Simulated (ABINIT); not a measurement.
# LiBr (Fm-3m): a self-consistent loop beyond G0W0, cycle by cycle, part 4 of 4

Aim: iterate the self-energy on LiBr (Fm-3m) and follow the gap from cycle to cycle.

ABINIT 10.8.3; PBE and many-body steps on it, plane waves. Known limits of the many-body steps: not at the basis limit; no spin-orbit coupling; coarse k mesh.

So far. Step 20 (Self-consistent COHSEX, cycle 6): Against the cycle before, the gap moves by −0.030 eV.

### Step 23. Self-consistent COHSEX, cycle 7

This step: self-consistent COHSEX on PBE, plane waves, norm-conserving pseudopotentials.

run.abi

```
acell 3*1.0 Angstrom
rprim 
  0.000000000000 2.750650000000 2.750650000000
  2.750650000000 0.000000000000 2.750650000000
  2.750650000000 2.750650000000 0.000000000000
ntypat 2
znucl 3 35
natom 2
typat 1 2
xred 
  0.000000000000 0.000000000000 0.000000000000
  0.500000000000 0.500000000000 0.500000000000
pp_dirpath "pseudos"
pseudos "Li.upf, Br.upf"
ecut 33
ngkpt 4 4 4
nshiftk 1
shiftk 0 0 0
kptopt 1
chksymbreak 0
istwfk *1
occopt 1
irdwfk 1
optdriver 4
nband 36
gwcalctyp 27
ecutsigx 33
symsigma 0
nkptgw 8
kptgw 
  0.0000000000 0.0000000000 0.0000000000
  0.2500000000 0.0000000000 0.0000000000
  0.5000000000 0.0000000000 0.0000000000
  0.2500000000 0.2500000000 0.0000000000
  0.5000000000 0.2500000000 0.0000000000
  -0.2500000000 0.2500000000 0.0000000000
  0.5000000000 0.5000000000 0.0000000000
  -0.2500000000 0.5000000000 0.2500000000
bdgw 
  1 15
  1 15
  1 15
  1 15
  1 15
  1 15
  1 15
  1 15
ecuteps 4
irdscr 1
irdqps 1
rhoqpmix 0.3
indata_prefix "in"
outdata_prefix "out"
tmpdata_prefix "tmp"
```

The run is started by

```sh
OMP_NUM_THREADS=1 mpirun -n 4 abinit run.abi > log
```

Numbers of over 12 decimals in the logs are rounded to 6 here.

What it wrote:

```text
.Version 10.8.3 of ABINIT. v10.8.2 released Aug 2026.

 Symmetries : space group Fm -3 m (#225); Bravais cF (face-center cubic)
[... echo of the input left out ...]
== DATASET  1 ==================================================================
-   mpi_nproc: 4, omp_nthreads: 1 (-1 if OMP is not activated)

--- !DatasetInfo
iteration_state: {dtset: 1, }
dimensions: {natom: 2, nkpt: 8, mband: 36, nsppol: 1, nspinor: 1, nspden: 1, mpw: 2637, }
cutoff_energies: {ecut:  33.0, pawecutdg:  -1.0, }
[...]
.  kptgw no:  3; Maximum DeltaE = (   0.012  -0.000) for band index:  2
[...]
.  kptgw no:  7; Maximum DeltaE = (   0.013   0.000) for band index:  2
.  kptgw no:  8; Maximum DeltaE = (   0.013   0.000) for band index:  2

== END DATASET(S) ==============================================================
================================================================================

 -outvars: echo values of variables after computation  --------
           etotal      0.0000000000E+00
            nband          36
             nkpt           8
          spgroup         225
 [... the other variables as echoed above ...]

 Calculation completed.
```

Wall time 19 s (4 MPI ranks of Arm Neoverse V1, shared host); peak memory 1 GiB; 74 s of CPU time.

This step gave:

- quasiparticle gap on the mesh: 8.673 eV
- gap of the density functional on the mesh: 4.938 eV
- k of the valence top: 0, 0, 0
- k of the conduction bottom: 0, 0, 0
- least direct quasiparticle gap on the computed points: 8.673 eV

Against the cycle before, the gap moves by −0.018 eV.

### Step 24. Screening, 4×4×4 mesh, 36 bands, screening to 108.8 eV

This step: RPA screening on PBE, plane waves, norm-conserving pseudopotentials.

run.abi

```
acell 3*1.0 Angstrom
rprim 
  0.000000000000 2.750650000000 2.750650000000
  2.750650000000 0.000000000000 2.750650000000
  2.750650000000 2.750650000000 0.000000000000
ntypat 2
znucl 3 35
natom 2
typat 1 2
xred 
  0.000000000000 0.000000000000 0.000000000000
  0.500000000000 0.500000000000 0.500000000000
pp_dirpath "pseudos"
pseudos "Li.upf, Br.upf"
ecut 33
ngkpt 4 4 4
nshiftk 1
shiftk 0 0 0
kptopt 1
chksymbreak 0
istwfk *1
occopt 1
irdwfk 1
optdriver 3
nband 36
ecuteps 4
inclvkb 2
awtr 1
symchi 1
gwcalctyp 27
nfreqre 1
nfreqim 0
mbpt_sciss 3.962 eV
nqptdm 1
qptdm 
  0 0 0
indata_prefix "in"
outdata_prefix "out"
tmpdata_prefix "tmp"
```

What it wrote:

```text
.Version 10.8.3 of ABINIT. v10.8.2 released Aug 2026.

 Symmetries : space group Fm -3 m (#225); Bravais cF (face-center cubic)
[... echo of the input left out ...]
== DATASET  1 ==================================================================
-   mpi_nproc: 4, omp_nthreads: 1 (-1 if OMP is not activated)

--- !DatasetInfo
iteration_state: {dtset: 1, }
dimensions: {natom: 2, nkpt: 8, mband: 36, nsppol: 1, nspinor: 1, nspden: 1, mpw: 2637, }
cutoff_energies: {ecut:  33.0, pawecutdg:  -1.0, }
[...]
[... chi0 elements left out ...]
 For q-point:  0.000010 0.000020 0.000030
  dielectric constant =   2.6381
  dielectric constant without local fields =   2.9947

  Average fulfillment of the sum rule on Im[epsilon] for q-point    1 :     72.43  [%]
[... wings left out ...]
== END DATASET(S) ==============================================================
================================================================================

 -outvars: echo values of variables after computation  --------
           etotal      0.0000000000E+00
            nband          36
             nkpt           8
          spgroup         225
 [... the other variables as echoed above ...]

 Calculation completed.
```

Wall time 2.1 s (4 MPI ranks); peak memory 0.12 GiB; 8.3 s of CPU time.

This step gave:

* ε∞ with local fields, on this mesh, along the program's q direction: 2.638
* the same without local fields: 2.995
* plasma frequency: 18.20 eV
* plane waves in the screening matrix: 113

This screening uses the functional's bands under a rigid shift, the mean opening of the cycle before.

### Step 25. Screening, 4×4×4 mesh, 36 bands, screening to 108.8 eV

This step: RPA screening on PBE from quasiparticle energies and orbitals, plane waves, norm-conserving pseudopotentials.

Edit run.abi of step 24 so:

```diff
@@ -32,6 +32,12 @@
 nfreqim 0
-mbpt_sciss 3.962 eV
-nqptdm 1
+irdqps 1
+nqptdm 7
 qptdm 
-  0 0 0
+  0.2500000000 0.0000000000 0.0000000000
+  0.5000000000 0.0000000000 0.0000000000
+  0.2500000000 0.2500000000 0.0000000000
+  0.5000000000 0.2500000000 0.0000000000
+  -0.2500000000 0.2500000000 0.0000000000
+  0.5000000000 0.5000000000 0.0000000000
+  -0.2500000000 0.5000000000 0.2500000000
 indata_prefix "in"
```

mrgscr.stdin

```
2
merged
q0_SCR
out_SCR
1
```

The run is started by

```sh
OMP_NUM_THREADS=1 mpirun -n 4 abinit run.abi > log; mrgscr < mrgscr.stdin
```

What it wrote:

```text
.Version 10.8.3 of ABINIT. v10.8.2 released Aug 2026.

 Symmetries : space group Fm -3 m (#225); Bravais cF (face-center cubic)
[... echo of the input left out ...]
== DATASET  1 ==================================================================
-   mpi_nproc: 4, omp_nthreads: 1 (-1 if OMP is not activated)

--- !DatasetInfo
iteration_state: {dtset: 1, }
dimensions: {natom: 2, nkpt: 8, mband: 36, nsppol: 1, nspinor: 1, nspden: 1, mpw: 2637, }
cutoff_energies: {ecut:  33.0, pawecutdg:  -1.0, }
[...]
q-point number  1        q = ( 0.250000, 0.000000, 0.000000) [r.l.u.]
--------------------------------------------------------------------------------
[... chi0 elements left out ...]
  Average fulfillment of the sum rule on Im[epsilon] for q-point    2 :    104.26  [%]

--------------------------------------------------------------------------------
  q-point number  2        q = ( 0.500000, 0.000000, 0.000000) [r.l.u.]
--------------------------------------------------------------------------------
[... chi0 elements left out ...]
  Average fulfillment of the sum rule on Im[epsilon] for q-point    3 :     91.59  [%]

 [... 5 further q-points ...]
```

Wall time 3.2 s (4 MPI ranks); peak memory 0.44 GiB; 12 s of CPU time.

Numbers from this step:

| Property | Result |
| --- | --- |
| plasma frequency | 18.20 eV |
| plane waves in the screening matrix | 113 |

This screening reads the quasiparticle levels of the cycle before.

### Step 26. Self-consistent COHSEX, cycle 8

This step: self-consistent COHSEX on PBE, plane waves, norm-conserving pseudopotentials.

Edit run.abi of step 25 so:

```diff
@@ -23,14 +23,10 @@
 irdwfk 1
-optdriver 3
+optdriver 4
 nband 36
-ecuteps 4
-inclvkb 2
-awtr 1
-symchi 1
 gwcalctyp 27
-nfreqre 1
-nfreqim 0
-irdqps 1
-nqptdm 7
-qptdm 
+ecutsigx 33
+symsigma 0
+nkptgw 8
+kptgw 
+  0.0000000000 0.0000000000 0.0000000000
   0.2500000000 0.0000000000 0.0000000000
@@ -42,2 +38,15 @@
   -0.2500000000 0.5000000000 0.2500000000
+bdgw 
+  1 15
+  1 15
+  1 15
+  1 15
+  1 15
+  1 15
+  1 15
+  1 15
+ecuteps 4
+irdscr 1
+irdqps 1
+rhoqpmix 0.3
 indata_prefix "in"
```

The run is started by

```sh
OMP_NUM_THREADS=1 mpirun -n 4 abinit run.abi > log
```

What it wrote:

```text
.Version 10.8.3 of ABINIT. v10.8.2 released Aug 2026.

 Symmetries : space group Fm -3 m (#225); Bravais cF (face-center cubic)
[... echo of the input left out ...]
== DATASET  1 ==================================================================
-   mpi_nproc: 4, omp_nthreads: 1 (-1 if OMP is not activated)

--- !DatasetInfo
iteration_state: {dtset: 1, }
dimensions: {natom: 2, nkpt: 8, mband: 36, nsppol: 1, nspinor: 1, nspden: 1, mpw: 2637, }
cutoff_energies: {ecut:  33.0, pawecutdg:  -1.0, }
[...]
.  kptgw no:  3; Maximum DeltaE = (   0.006  -0.000) for band index:  1
[...]
.  kptgw no:  7; Maximum DeltaE = (   0.006  -0.000) for band index:  1
.  kptgw no:  8; Maximum DeltaE = (   0.006  -0.000) for band index:  1

== END DATASET(S) ==============================================================
================================================================================

 -outvars: echo values of variables after computation  --------
           etotal      0.0000000000E+00
            nband          36
             nkpt           8
          spgroup         225
 [... the other variables as echoed above ...]

 Calculation completed.
```

It took 19 s on 4 MPI ranks; peak memory 1 GiB; 74 s of CPU time.

This step gave:

```
quasiparticle gap on the mesh                         : 8.665 eV
gap of the density functional on the mesh             : 4.938 eV
k of the valence top                                  : 0, 0, 0
k of the conduction bottom                            : 0, 0, 0
least direct quasiparticle gap on the computed points : 8.665 eV
```

Against the cycle before, the gap moves by −0.008 eV.

### Step 27. Side by side

Times are wall times on 4 MPI ranks of Arm Neoverse V1, shared host, good to a factor of about two. A run's time includes the screening step that it read.

| run | mesh | bands | screening cutoff (eV) | DFT gap (eV) | gap on the mesh (eV) | direct (eV) | ε∞ used | time |
| --- | --- | --- | --- | --- | --- | --- | --- | --- |
| G0W0 | 4×4×4 | 36 | 108.8 | 4.938 | 6.868 | 6.868 | 3.34 | 6 s |
| self-consistent COHSEX, cycle 1 | 4×4×4 | 36 | 108.8 | 4.938 | 7.973 | 7.973 | 3.34 | 22 s |
| self-consistent COHSEX, cycle 2 | 4×4×4 | 36 | 108.8 | 4.938 | 8.631 | 8.631 | 2.73 | 24 s |
| self-consistent COHSEX, cycle 3 | 4×4×4 | 36 | 108.8 | 4.938 | 8.759 | 8.759 | 2.64 | 24 s |
| self-consistent COHSEX, cycle 4 | 4×4×4 | 36 | 108.8 | 4.938 | 8.754 | 8.754 | 2.63 | 24 s |
| self-consistent COHSEX, cycle 5 | 4×4×4 | 36 | 108.8 | 4.938 | 8.721 | 8.721 | 2.63 | 24 s |
| self-consistent COHSEX, cycle 6 | 4×4×4 | 36 | 108.8 | 4.938 | 8.691 | 8.691 | 2.63 | 24 s |
| self-consistent COHSEX, cycle 7 | 4×4×4 | 36 | 108.8 | 4.938 | 8.673 | 8.673 | 2.64 | 24 s |
| self-consistent COHSEX, cycle 8 | 4×4×4 | 36 | 108.8 | 4.938 | 8.665 | 8.665 | 2.64 | 24 s |

### Step 28. What came out

```yaml
g0w0: 6.868 eV
self_consistent_cohsex_cycle_1: 7.973 eV
self_consistent_cohsex_cycle_2: 8.631 eV
self_consistent_cohsex_cycle_3: 8.759 eV
self_consistent_cohsex_cycle_4: 8.754 eV
self_consistent_cohsex_cycle_5: 8.721 eV
self_consistent_cohsex_cycle_6: 8.691 eV
self_consistent_cohsex_cycle_7: 8.673 eV
self_consistent_cohsex_cycle_8: 8.665 eV
known_limits: not at the basis limit; no spin-orbit coupling; coarse k mesh
```

**Reading.** Only the bands that the input lists are updated; the others, empty or deep, keep the functional's energies or take a rigid shift. Self-consistent COHSEX ends at 8.66 eV, +1.80 eV from G0W0, after 8 cycles that took 3.1 min beside the first screening; the last moved the gap by 0.008 eV. Bands and cutoff are finite, so the gap is not at the basis limit. The miss can reach some tenths of an eV and take either sign; the mesh is an error of its own. The 4×4×4 mesh is coarse for this cell, which bears on the long-range parts of exchange and screening. In the updated screening the q = 0 part is built from Kohn-Sham bands under a rigid shift, the other q from the quasiparticle levels. The many-body steps are scalar-relativistic: spin-orbit coupling is not in them.

[Paths, hosts, dates, memory and timing lines, banners, echoed tables and standing remarks are left out of the program output.]

[Logs are printed without paths, hosts, clocks, repeated set-up lines and the standing remarks that a program may print on its own settings, such as how far it seeks lower states.]

[Runs of the session that timed out or met a known fault of the program may be left out.]

[Hosts, paths, dates, database ids (printed as entryN), source tags and the programs' standing remarks are cut or masked in the printed files.]

[G0W0 gaps are taken among the corrected bands and points alone; a level outside them can change the order at an edge.]

[Where the unnamed code stands beside ABINIT at settings called matched, ABINIT's density can come from a denser mesh and the files from another edition; pairs whose starting gaps differed by over 0.03 eV were left out, so agreement reads better than it is.]
